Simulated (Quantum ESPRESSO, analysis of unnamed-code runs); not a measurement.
### Vibrations at N_O in SiO2 (P3_121) from displaced atoms (Quantum ESPRESSO)

The cell holds 72 atoms: 24 Si, 47 O and 1 N. Its edges and angles: a = 10.046 Å, b = 10.046 Å, c = 11.020 Å, α = 90.0°, β = 90.0°, γ = 120.0°. It derives from SiO2. Nearest the centre at fractional (0.293, 0.421, 0.564): N14 at 0.20 Å, Si10 at 1.54 Å, Si30 at 1.61 Å, O16 at 2.62 Å, O9 at 2.69 Å, O35 at 2.71 Å, O15 at 2.74 Å, O4 at 2.77 Å. The cell carries charge −1.

* method: Quantum ESPRESSO plane-wave DFT, PBE, GBRV 1.5 PBE potentials; relaxation of all atoms of a defect supercell at fixed charge in a uniform background (and 2 further levels or steps)
* program: Quantum ESPRESSO 7.5 and analysis of the unnamed code runs 0.2.0
* settings of one run: cutoff 612.256 eV, 200 bands, valence N: 5.0, Si: 4.0, O: 6.0 e, potential kinds N: us, Si: us, O: us
* cost: 49 runs, 58 min in all on 4 MPI ranks of Arm Neoverse V2, shared host (the runs of this entry)
* notes: The cell carries charge −1 in a uniform background. Limits: harmonic modes at zero temperature, one cell at the zone centre, and PBE’s own bond lengths, which move frequencies by a few per cent; hydrogen in a bridge or a short hydrogen bond is strongly anharmonic, and modes on the outer displaced atoms depend on the cut.
* atoms displaced: 8
* highest modes: 1293, 1055, 1005, 987 cm⁻¹
* highest mode lies on: N14, share 0.80

The highest mode lies at 1293 cm⁻¹, with a share of 0.80 on N14. In the relaxed cell the nearest neighbours of N14 are Si10 at 1.62 Å, Si30 at 1.62 Å and O9 at 2.73 Å.

[Hosts, paths, dates, database ids (printed as entryN), source tags and the programs' standing remarks are cut or masked in the printed files.]
